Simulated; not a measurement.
# Ag (Fm-3m): ballistic conductance, part 2 of 4

Wanted: the ballistic conductance of Ag (Fm-3m) along low-index directions, as a figure of merit for narrow wires.

unnamed code; plane-wave DFT, PBE, PAW files; ballistic transport by layer matching (Landauer), zero bias.

So far, lead conductance per cell (G₀): step 3 (current along the normal of (100)) 0.925.

**4. Current along the normal of (110)**

The cell is set up so that its first two vectors span the (110) plane. A perfect crystal passes every channel, so the count of right-moving states at the Fermi level is the result.

This run holds the same structure in another cell (b 2.889 → 4.085 Å, c 4.085 → 2.889 Å).

input.yaml

```yaml
crystal:
  lattice:
    - [2.8888847545, 0.0, 0.0]
    - [0.0, 4.0855, 0.0]
    - [0.0, 0.0, 2.8888847545]
  atoms:
    - { symbol: Ag, position: [0.0, 0.0, 0.0] }
    - { symbol: Ag, position: [0.5, 0.5, 0.5] }
hamiltonian:
  xc: pbe
scf:
  occupations: { method: fermi_dirac, width: 0.05 }
kpoints:
  mp_grid: { grid: [14, 10, 14] }
output:
  transmission: { leads: [[0, 0]], kmesh: [32, 24], e_range: [-1.0, 1.0], de: 0.036 }
```

Run with:

```console
> dft run input.yaml --threads 2 --pin off --max-ram 4096MiB --backend cpu --events-out ev --progress --plain --runs-dir out
```

Numbers of over 12 decimals in the logs are rounded to 6 here.

The program printed:

```text
[...]
Crystal: 2 atoms, lattice volume = 34.096 Å³
Basis set: ecut = 420 eV, 673 PW (Γ)
Bands: 23, of which v1, the nominal top of the filled ones, is band 19 counted from 1 (18 counted from 0)
Symmetry: 32 space group operations
[...]
k-points: 216 of 1960
[...]
SCF iter   1: F=—  HF=-15181.086901 eV  |F-HF|=—  |Δ(HF+E_count)|=         —  Δρ=8.77e-4  dr2=3.65e-5  ethr=1.77e-3  ⟨swp⟩=4.8  Hψ=18490  notcnv=0
[...]
SCF iter   6: F=-15181.087690 eV  HF=-15181.087690 eV  |F-HF|=2.55e-11  |Δ(HF+E_count)|=  8.00e-10  Δρ=7.63e-7  dr2=2.05e-10  ethr=5.97e-12  ⟨swp⟩=1.3  Hψ=12486  notcnv=0
SCF 1 converged in 6 iterations: F = -15181.087690 eV  dr2 = 2.05e-10
[...]
transmission: 92 of 884 steps passed
transmission: 180 of 884 steps passed
[...]
transmission: 884 of 884 steps passed
SCF converged after 6 iterations
Free energy (F): -15181.087690 eV
[...]
Internal energy: -15181.083756 eV  (E = F + TS)
E sigma→0 (E₀):  -15181.085723 eV
Entropy (-TS):   -0.003934 eV (-1.967 meV/atom)
Fermi energy:    17.390514 eV
[...]
--- Band table (eV; the first three rows and the last of 216) ---
  k-point 0: bands = [... 15 lower, 13.6199, 14.3867, 14.6275, 14.6275, 18.9624, 24.1135, 28.0185, 28.0185]
  k-point 1: bands = [... 15 lower, 13.6239, 14.3304, 14.4491, 14.6035, 19.2532, 24.1233, 27.2357, 28.2036]
  k-point 2: bands = [... 15 lower, 13.6523, 14.0271, 14.1757, 14.5324, 20.0118, 24.1402, 25.6003, 28.7431]
  k-point 215: bands = [... 15 lower, 13.6261, 14.6298, 14.6298, 23.3260, 23.3260, 23.3260, 23.3260, 24.3583]
--- Transmission ---
  basis      : 101 plane waves across, 4 finite elements along
  points     : 221, standing for a mesh of 32 x 24
[...]
crystal 0  : Ag2, at the sites [0, 0], period 2.8889 Å: whole cells are its period
[...]
filled         : 25.6 meV under the level at which it is neutral
    channels       : 1.373698e0 a spin
[...]
slowest decay  : 0.0400 /Å at (0.0000, 0.4167)
```

Run time: 15 min. Hardware: 2 threads of Arm Neoverse N1, shared host; peak memory 0.44 GiB; 28 min of CPU time.

This step gave:

* cell area: 11.80 Å²
* ballistic conductance of the lead: 9.01e14 S/m²
* estimated errors of the lead's conductance: 0, 2.6, 0.3 % (band edges, k-mesh, distance from neutral)
* lead conductance per cell: 1.373 G₀

Per spin. The open channels, zone mean, lead by energy, zero at the Fermi level:

```
energy (eV)  open channels, zone mean, lead
     -1.000                            1.18
     -0.928                            1.19
     -0.856                            1.20
     -0.784                            1.21
     -0.712                            1.23
     -0.676                            1.24
     -0.604                            1.25
     -0.532                            1.28
     -0.460                            1.33
     -0.388                            1.34
     -0.316                            1.35
     -0.244                            1.35
     -0.172                            1.36
     -0.100                            1.36
     -0.028                            1.37
      0.008                            1.37
      0.080                            1.39
      0.152                            1.43
      0.224                            1.41
      0.296                            1.43
      0.368                            1.43
      0.440                            1.42
      0.512                            1.42
      0.584                            1.41
      0.656                            1.42
      0.692                            1.43
      0.764                            1.45
      0.836                            1.47
      0.908                            1.46
      0.980                            1.45
```

Open channels over k1 and k2. At 0.0080 eV from the Fermi level.

Ten even steps from '_' (0.00) to '@' (2.00):
```
@@@@@@@@@@@@@@@@@@@@@@@@@@@@__________@@@@@@@@@@@@@@@@@@@@@@@@@@
@@@@@@@@@@@@@@@@@@@@@@@@@@@@@@@@__@@@@@@@@@@@@@@@@@@@@@@@@@@@@@@
@@@@++++++++@@@@@@@@@@@@@@@@@@@@@@@@@@@@@@@@@@@@@@@@@@++++++++@@
@@++++++++++++++@@@@@@@@@@@@@@@@@@@@@@@@@@@@@@@@@@++++++++++++++
@@++++++++++++++++++@@@@@@@@@@@@@@@@@@@@@@@@@@++++++++++++++++++
@@++++++++++++++++++++@@@@@@@@@@@@@@@@@@@@@@++++++++++++++++++++
@@++++++++++++++++++++++++@@@@@@@@@@@@@@++++++++++++++++++++++++
@@++++++++++++++++++++++++++++++++++++++++++++++++++++++++++++++
@@++++++++++++++++++++++++++++++++++++++++++++++++++++++++++++++
@@++++++++++++++++++++++++++++++++++++++++++++++++++++++++++++++
@@++++++++++++++++++++++++++++++++++++++++++++++++++++++++++++++
@@++++++++++++++++++++++++++++++++++++++++++++++++++++++++++++++
@@++++++++++++++++++++++++++++++++++++++++++++++++++++++++++++++
@@++++++++++++++++++++++++++++++++++++++++++++++++++++++++++++++
@@++++++++++++++++++++++++++++++++++++++++++++++++++++++++++++++
@@++++++++++++++++++++++++++++++++++++++++++++++++++++++++++++++
@@++++++++++++++++++++++++@@@@@@@@@@@@@@++++++++++++++++++++++++
@@++++++++++++++++++++@@@@@@@@@@@@@@@@@@@@@@++++++++++++++++++++
@@++++++++++++++++++@@@@@@@@@@@@@@@@@@@@@@@@@@++++++++++++++++++
@@++++++++++++++@@@@@@@@@@@@@@@@@@@@@@@@@@@@@@@@@@++++++++++++++
@@@@++++++++@@@@@@@@@@@@@@@@@@@@@@@@@@@@@@@@@@@@@@@@@@++++++++@@
@@@@@@@@@@@@@@@@@@@@@@@@@@@@@@@@__@@@@@@@@@@@@@@@@@@@@@@@@@@@@@@
@@@@@@@@@@@@@@@@@@@@@@@@@@@@__________@@@@@@@@@@@@@@@@@@@@@@@@@@
@@@@@@@@@@@@@@@@@@@@@@@@@@@@__________@@@@@@@@@@@@@@@@@@@@@@@@@@
```
Columns: k1 (b1) from -0.5 to 0.469; rows upwards: k2 (b2) from -0.5 to 0.458.

K parallel (0, 0); listed up to 1.5 Å⁻¹. Im kz of the slowest decaying states against energy, zero at the Fermi level:

```
energy (eV)  decay 1 (Å⁻¹)  decay 2 (Å⁻¹)  decay 3 (Å⁻¹)  decay 4 (Å⁻¹)
     -1.000          0.322          0.686          0.746          0.947
     -0.892          0.323          0.695          0.750          0.955
     -0.784          0.323          0.704          0.754          0.962
     -0.712          0.323          0.709          0.757          0.966
     -0.604          0.321          0.717          0.761          0.973
     -0.496          0.319          0.725          0.764          0.979
     -0.388          0.316          0.731          0.768          0.985
     -0.316          0.314          0.736          0.770          0.989
     -0.208          0.310          0.742          0.773          0.994
     -0.100          0.305          0.747          0.776          0.999
      0.008          0.300          0.753          0.778           1.00
      0.116          0.293          0.757          0.781           1.01
      0.188          0.289          0.760          0.782           1.01
      0.296          0.281          0.765          0.785           1.02
      0.404          0.272          0.768          0.787           1.02
      0.512          0.262          0.772          0.789           1.02
      0.584          0.255          0.774          0.790           1.02
      0.692          0.244          0.777          0.791           1.03
      0.800          0.231           0.78          0.793           1.03
      0.908          0.216          0.782          0.794           1.03
```

The ballistic conductance of the lead is 9.0e14 S/m², 5.0 % over the 8.6e14 S/m² of the last finished run, no more than the error estimates, leads' steps apart, of 2.8 and 2.6 % together.

**5. Current along the normal of (111)**

The cell is set up so that its first two vectors span the (111) plane. A perfect crystal passes every channel, so the count of right-moving states at the Fermi level is the result.

System of this step: Ag. The structure is cubic, space group Fm-3m (No. 225). The conventional cell has a = 4.085 Å, b = 4.085 Å, c = 4.085 Å, α = 90.00°, β = 90.00°, γ = 90.00°. Nearest to Ag lie 12 Ag at 2.89 Å. built on the (1 1 1) plane.

input.yaml

```yaml
crystal:
  lattice:
    - [2.8888847545, 0.0, 0.0]
    - [-1.4444423773, 2.501847586, 0.0]
    - [0.0, 0.0, 7.0762935743]
  atoms:
    - { symbol: Ag, position: [0.0, 0.0, 0.0] }
    - { symbol: Ag, position: [0.3333333333, 0.6666666667, 0.3333333333] }
    - { symbol: Ag, position: [0.6666666667, 0.3333333333, 0.6666666667] }
hamiltonian:
  xc: pbe
scf:
  occupations: { method: fermi_dirac, width: 0.05 }
kpoints:
  mp_grid: { grid: [16, 16, 6] }
output:
  transmission: { leads: [[0, 0]], kmesh: [36, 36], e_range: [-1.0, 1.0], de: 0.036 }
```

The program printed:

```text
[...]
Crystal: 3 atoms, lattice volume = 51.144 Å³
Basis set: ecut = 420 eV, 995 PW (Γ)
Bands: 35, of which v1, the nominal top of the filled ones, is band 29 counted from 1 (28 counted from 0)
Symmetry: 36 space group operations
[...]
k-points: 162 of 1536
[...]
SCF iter   1: F=—  HF=-22771.632730 eV  |F-HF|=—  |Δ(HF+E_count)|=         —  Δρ=8.66e-4  dr2=6.72e-5  ethr=1.77e-3  ⟨swp⟩=5.7  Hψ=19426  notcnv=0  defer=47
[...]
SCF iter   6: F=-22771.633942 eV  HF=-22771.633942 eV  |F-HF|=3.31e-10  |Δ(HF+E_count)|=  8.59e-10  Δρ=1.40e-6  dr2=6.96e-10  ethr=3.19e-11  ⟨swp⟩=4.3  Hψ=16763  notcnv=0
SCF 1 converged in 6 iterations: F = -22771.633942 eV  dr2 = 6.96e-10
[...]
transmission: 117 of 1143 steps passed
transmission: 234 of 1143 steps passed
[...]
transmission: 1143 of 1143 steps passed
SCF converged after 6 iterations
Free energy (F): -22771.633942 eV
[...]
Internal energy: -22771.627317 eV  (E = F + TS)
E sigma→0 (E₀):  -22771.630630 eV
Entropy (-TS):   -0.006625 eV (-2.208 meV/atom)
Fermi energy:    17.395549 eV
[...]
--- Band table (eV; the first three rows and the last of 162) ---
  k-point 0: bands = [... 25 lower, 14.0429, 14.0429, 14.0429, 14.0430, 14.0430, 25.3361, 25.3361, 33.2429, ... 2 higher]
  k-point 1: bands = [... 25 lower, 13.8365, 13.8365, 14.2359, 14.2359, 15.1900, 23.3826, 27.4291, 32.8616, ... 2 higher]
  k-point 2: bands = [... 25 lower, 13.6721, 13.6721, 14.3713, 14.3713, 16.3497, 21.7459, 29.5662, 32.6089, ... 2 higher]
  k-point 161: bands = [... 25 lower, 14.3569, 14.4506, 20.2252, 20.2252, 21.7497, 22.0979, 22.1195, 22.1195, ... 2 higher]
--- Transmission ---
  basis      : 61 plane waves across, 9 finite elements along
  points     : 127, standing for a mesh of 36 x 36
[...]
crystal 0  : Ag3, at the sites [0, 0], period 7.0763 Å: whole cells are its period
[...]
filled         : 23.3 meV under the level at which it is neutral
    channels       : 8.078704e-1 a spin
[...]
slowest decay  : 0.0231 /Å at (0.3333, 0.1944)
```

The job ended after 5 min (2 threads; peak memory 0.43 GiB; 9.7 min of CPU time).

This step gave:

| Property | Result |
| --- | --- |
| free energy | -22771.6339 eV |
| energy at zero smearing | -22771.6306 eV |
| Fermi energy | 17.40 eV |
| cell area | 7.228 Å² |
| ballistic conductance of the lead | 8.65e14 S/m² |
| estimated errors of the lead's conductance | 0, 1.3, 1.1 % (band edges, k-mesh, distance from neutral) |
| lead conductance per cell | 0.8073 G₀ |

Per spin. The open channels, zone mean, lead by energy, zero at the Fermi level:

```
energy (eV)  open channels, zone mean, lead
     -1.000                           0.686
     -0.892                           0.695
     -0.820                           0.704
     -0.712                           0.704
     -0.640                           0.709
     -0.532                           0.742
     -0.424                           0.789
     -0.352                           0.785
     -0.244                           0.785
     -0.136                           0.780
     -0.064                           0.780
      0.008                           0.808
      0.044                           0.826
      0.116                           0.836
      0.224                           0.831
      0.332                           0.831
      0.404                           0.822
      0.512                           0.817
      0.620                           0.868
      0.692                           0.859
      0.800                           0.850
      0.872                           0.850
      0.980                           0.845
```

Open channels over k1 and k2. At 0.0080 eV from the Fermi level.

Ten even steps from '0' (0.00) to '9' (1.00), each cell a mean:
```
999999999999999999999900006666000069
999999999999999999999910000000000002
999999999999999999999995000000000000
999999999999999999999999933000000003
999999999999999999999999999710000009
999999999999999999999999999994000009
999999999999999999999999999999200001
999999999999999999999999999999960000
999999999999999999999999999999999444
999999999999999911179999999999999999
999999999999999900003999999999999999
999999999999999993000999999999999999
988899999999999999777999999999999999
900049999999999999999999999999999999
900000699999999999999999999999999999
970000089999999999999999999999999999
990000004999999999999999999999999999
970000000177999999999999999999999999
900000000000399999999999999999999999
900000000000005999999999999999999999
982000022220000999999999999999999999
999666699996666999999999999999999999
```
Columns: k1 (b1) from -0.5 to 0.472; rows upwards: k2 (b2) from -0.5 to 0.472.

K parallel (0, 0); listed up to 1.5 Å⁻¹. Im kz of the slowest decaying states against energy, zero at the Fermi level:

```
energy (eV)  decay 1 (Å⁻¹)  decay 2 (Å⁻¹)  decay 3 (Å⁻¹)  decay 4 (Å⁻¹)
     -1.000          0.734          0.979           1.09              -
     -0.892          0.746          0.984           1.10              -
     -0.784          0.758          0.989           1.10              -
     -0.712          0.766          0.992           1.11              -
     -0.604          0.776          0.996           1.12              -
     -0.496          0.786           1.00           1.13              -
     -0.424         0.0211          0.793           1.00           1.13
     -0.316         0.0596          0.802           1.01           1.14
     -0.208         0.0803          0.811           1.01           1.14
     -0.100         0.0956          0.819           1.01           1.15
      0.008          0.108          0.827           1.02           1.16
      0.080          0.115          0.833           1.02           1.16
      0.188          0.124          0.840           1.02           1.17
      0.296          0.131          0.847           1.02           1.17
      0.368          0.136          0.852           1.03           1.18
      0.476          0.142          0.858           1.03           1.18
      0.584          0.147          0.864           1.03           1.19
      0.692          0.151          0.870           1.03           1.19
      0.800          0.155          0.876           1.03           1.19
      0.872          0.157          0.879           1.04           1.20
      0.980          0.160          0.885           1.04           1.20
```

The ballistic conductance of the lead is 8.7e14 S/m², 4.0 % under the 9.0e14 S/m² of the last finished run.

(Continued in part 3 of 4.)

[Logs are printed without paths, hosts, clocks, repeated set-up lines and the standing remarks that a program may print on its own settings, such as how far it seeks lower states.]

[Hosts, paths, dates, database ids (printed as entryN), source tags and the programs' standing remarks are cut or masked in the printed files.]
